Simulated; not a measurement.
# Optical response of ZnH2S2 (model structure), part 3 of 3

Wanted: where ZnH2S2 (model structure) starts to absorb, how strongly, and its refractive index. The structure is a model built here, which may or may not match a known phase. It was built so: All Mg replaced by Zn and O replaced by S in the C2/m structure of MgH2O2.

DFT, PBE, plane-wave PAW, default files, scalar-relativistic, independent-particle optical response without local fields.

So far, electronic dielectric constant ε∞, mean over x, y and z (by symmetry where fewer were run): step 4 (spectrum) 5.05.

## Step 5: Static response with local fields

A static field by perturbation theory: the induced potential is included, and the Born charges come with it.

This step: DFT, PBE, plane-wave PAW, default files, scalar-relativistic, static field response by perturbation theory with local fields.

input.yaml reads:

```yaml
crystal:
  lattice:
    - [3.3833588241, -1.9492828692, -0.0045388384]
    - [3.3833588241, 1.9492828692, -0.0045388384]
    - [-0.0079563961, 0.0, 6.2767152322]
  atoms:
    - { symbol: Zn, position: [0.0, 0.0, 0.0] }
    - { symbol: S, position: [0.6671533271, 0.6671533271, 0.1910309044] }
    - { symbol: S, position: [0.3328466729, 0.3328466729, 0.8089690956] }
    - { symbol: H, position: [0.6668062297, 0.6668062297, 0.4071887806] }
    - { symbol: H, position: [0.3331937703, 0.3331937703, 0.5928112194] }
kpoints:
  mp_grid: { grid: [7, 7, 4] }
scf:
  occupations: { method: fixed }
hamiltonian:
  xc: pbe
  pseudopotentials: { kind: paw }
dielectric: {}
```

Launch:

```sh
dft run input.yaml --threads 2 --pin off --max-ram 5120MiB --backend cpu --events-out ev --progress --plain --runs-dir out
```

Numbers of over 12 decimals in the logs are rounded to 6 here.

The log of the run:

```text
[...]
Crystal: 5 atoms, lattice volume = 82.791 Å³
Basis set: ecut = 420 eV, 1641 PW (Γ), exchange–correlation on 54×54×90 points (8 copies of the dense FFT grid, shifted against one another)
Bands: 18, of which v1, the nominal top of the filled ones, is band 13 counted from 1 (12 counted from 0)
Symmetry: 4 space group operations
k-points: 99 of 196 (irreducible under 1 space group operation, time reversal used)
[...]
SCF iter   1: F=—  HF=-5156.176576 eV  |F-HF|=—  |Δ(HF+E_count)|=         —  Δρ=1.91e-3  dr2=2.07e-3  ethr=1.77e-3  ⟨swp⟩=5.0  Hψ=8023  notcnv=0  defer=292
[...]
SCF iter  10: F=-5156.176886 eV  HF=-5156.176886 eV  |F-HF|=2.27e-11  |Δ(HF+E_count)|=  4.65e-10  Δρ=1.04e-7  dr2=9.72e-12  ethr=1.00e-12  ⟨swp⟩=7.0  Hψ=6857  notcnv=0
SCF 1 converged in 10 iterations: F = -5156.176886 eV  dr2 = 9.72e-12
[...]
DFPT response loops at Γ: preconditioner auto → Resta (q_TF=auto, 2.249 Å⁻¹)  ε∞=5.2 (no band partly filled); β = 1.00, the filter's whole step (`scf.mixing.beta` (0.50) is not read by the response loops at its default; to damp them type it under 1.00, their step now; it binds the ground state too); Broyden in place of MSR1
── the response to a field inside a basis, on 8×8×4 k-points: an SCF that follows is theirs, and a resumed run solves both again ──
Bands: 14, of which v1, the nominal top of the filled ones, is band 13 counted from 1 (12 counted from 0)
k-points: 72 of 256
[...]
Eigensolver: Dense (72 Hₖ)
SCF iter   1: F=—  HF=-5156.176180 eV  |F-HF|=—  |Δ(HF+E_count)|=         —  Δρ=1.94e-4  dr2=8.18e-6  ethr=1.00e-1
[...]
SCF iter   4: F=-5156.176184 eV  HF=-5156.176183 eV  |F-HF|=4.54e-8  |Δ(HF+E_count)|=   7.90e-7  Δρ=5.50e-6  dr2=7.55e-9  ethr=1.05e-9
SCF 1 converged in 4 iterations: F = -5156.176184 eV  dr2 = 7.55e-9
[...]
SCF converged after 10 iterations
Free energy (F): -5156.176886 eV
[...]
Internal energy: -5156.176886 eV  (E = F + TS)
E sigma→0 (E₀):  -5156.176886 eV
Fermi energy:    3.093080 eV
[...]
--- Band table (eV; the first three rows and the last of 99) ---
  k-point 0: bands = [... 9 lower, 2.5386, 2.5453, 2.6717, 2.6766, 5.3253, 6.5065, 8.5048, 9.7350, ... 1 higher]
  k-point 1: bands = [... 9 lower, 2.5151, 2.5201, 2.7010, 2.7073, 5.8954, 6.6655, 8.3457, 9.6217, ... 1 higher]
  k-point 2: bands = [... 9 lower, 2.4974, 2.5015, 2.7243, 2.7315, 6.6866, 6.8556, 8.2542, 8.5544, ... 1 higher]
  k-point 98: bands = [... 9 lower, -0.4803, 0.7733, 1.2012, 2.5387, 6.5583, 7.9904, 8.4296, 9.6419, ... 1 higher]
--- Dielectric response (ions clamped): 3 representative field directions + reference, inside a basis on a mesh of 256 k-points (Σ response iterations 15) ---
  ε∞ (high-frequency dielectric tensor):
        4.907219     0.000000     0.000730
        0.000000     4.914744    -0.000000
        0.000730    -0.000000     3.726971
  Born effective charges Z* (e; rows j = field, columns β = displacement):
    site 0:
         2.79716    0.00000   -0.00207
         0.00000    2.79694   -0.00000
         0.00053   -0.00000    1.37657
    site 1:
        -1.32320   -0.00000   -0.00083
        -0.00000   -1.32756    0.00000
        -0.00310    0.00000   -0.76465
    site 2:
        -1.32320   -0.00000   -0.00083
        -0.00000   -1.32756    0.00000
        -0.00310    0.00000   -0.76465
    site 3:
        -0.07538    0.00000    0.00187
         0.00000   -0.07091   -0.00000
         0.00283   -0.00000    0.07637
    site 4:
        -0.07538    0.00000    0.00187
         0.00000   -0.07091   -0.00000
         0.00283   -0.00000    0.07637
  Z* charge neutrality: 7.971e-3 e pre-enforcement
  solved inside a basis spanned on kpoints, on 8×8×4 k-points, its susceptibility summed on 12×12×6: ε∞ is read to err by 1.9e-2, Z* by 2.8e-2 e (field_mesh: kpoints solves on kpoints); Z* is corrected for what the basis lacks
```

The job ended after 44 s (2 threads of Intel Xeon Platinum 8559C (Emerald Rapids), shared host; peak memory 0.92 GiB; 86 s of CPU time).

This step gave:

* electronic dielectric constant ε∞, mean over x, y and z (by symmetry where fewer were run): 4.516

ε∞ with local fields:

```
4.91 0.00 0.00
0.00 4.91 0.00
0.00 0.00 3.73
```

Diagonal elements. Born, by row:

```
atom  Z*xx (e)  Z*yy (e)  Z*zz (e)
 Zn1     2.797     2.797     1.377
  S2    -1.323    -1.328    -0.765
  S3    -1.323    -1.328    -0.765
  H4    -0.075    -0.071     0.076
  H5    -0.075    -0.071     0.076
```

The principal values of the ε∞ with local fields are 3.73, 4.91 and 4.91.

## Step 6: Summary of results

```json
{
 "gap on the path": "2.23 eV",
 "least direct gap on the path": "2.65 eV",
 "electronic dielectric constant ε∞, mean over x, y and z (by symmetry where fewer were run) (independent particles)": "5.05",
 "absorption onset, first axis (α over 10⁴ cm⁻¹, or the direct gap if that lies higher)": "2.65 eV",
 "main peak of Im epsilon, first axis": "5.14 eV",
 "photocurrent from vertical transitions in a film 500 nm thick on a perfect mirror (two passes), AM1.5G, no front reflection, all carriers collected": "4.32 mA/cm²",
 "electronic dielectric constant ε∞, mean over x, y and z (by symmetry where fewer were run) (static response with local fields)": "4.52"
}
```

**Reading.** At this level (PBE, independent particles) ZnH2S2 has a mean ε∞ = 5.05 (4.52 with local fields) and n = 2.29 at 1550 nm (E ∥ x); absorption sets in near 2.6 eV, and Im ε peaks at 5.1 eV (E ∥ x). The cell grew by 29.8 % in volume. The gap is indirect (2.23 eV), so absorption without phonons can begin only at the direct gap of 2.65 eV. Absorption passes 10⁴ cm⁻¹ from the direct gap on, 2.65 eV, inside the visible range. Distinct maxima of Im ε, read by a parabola through the highest points, lie at 5.14 eV (11), 6.94 eV (6.5) and 12.85 eV (2.3) for E ∥ x or y. The static values by axis are 5.15 (xy), 4.84 (z). The f-sum over the summed bands holds 16.5 of the cell's 26 electrons outside the frozen cores, 4 of which lie in bands more than 12 eV below the Fermi level, whose transitions come at higher energies. Up to 20 eV the strength has a mean oscillator energy of 7.4 eV, well above the main peak, so higher transitions carry much of it. A film 1 µm thick would pass 68 % of daylight and look yellow-green in transmission (x = 0.369, y = 0.418). A larger true gap would move the edge to shorter wavelengths and change the colour. In the base spectrum excitons and phonon-assisted transitions are missing, and so are local fields; PBE gaps are as a rule too small, which pulls the onset down and ε∞ up. In the base run ε includes the program's bounded estimate of what the bands above those summed add. The cell grew by 30 % in the relaxation, which can come from the guessed start or, where layers or molecules are weakly bound, from the missing dispersion term; a larger cell lowers ε.

[Logs are printed without paths, hosts, clocks, repeated set-up lines and the standing remarks that a program may print on its own settings, such as how far it seeks lower states.]

[Hosts, paths, dates, database ids (printed as entryN), source tags and the programs' standing remarks are cut or masked in the printed files.]
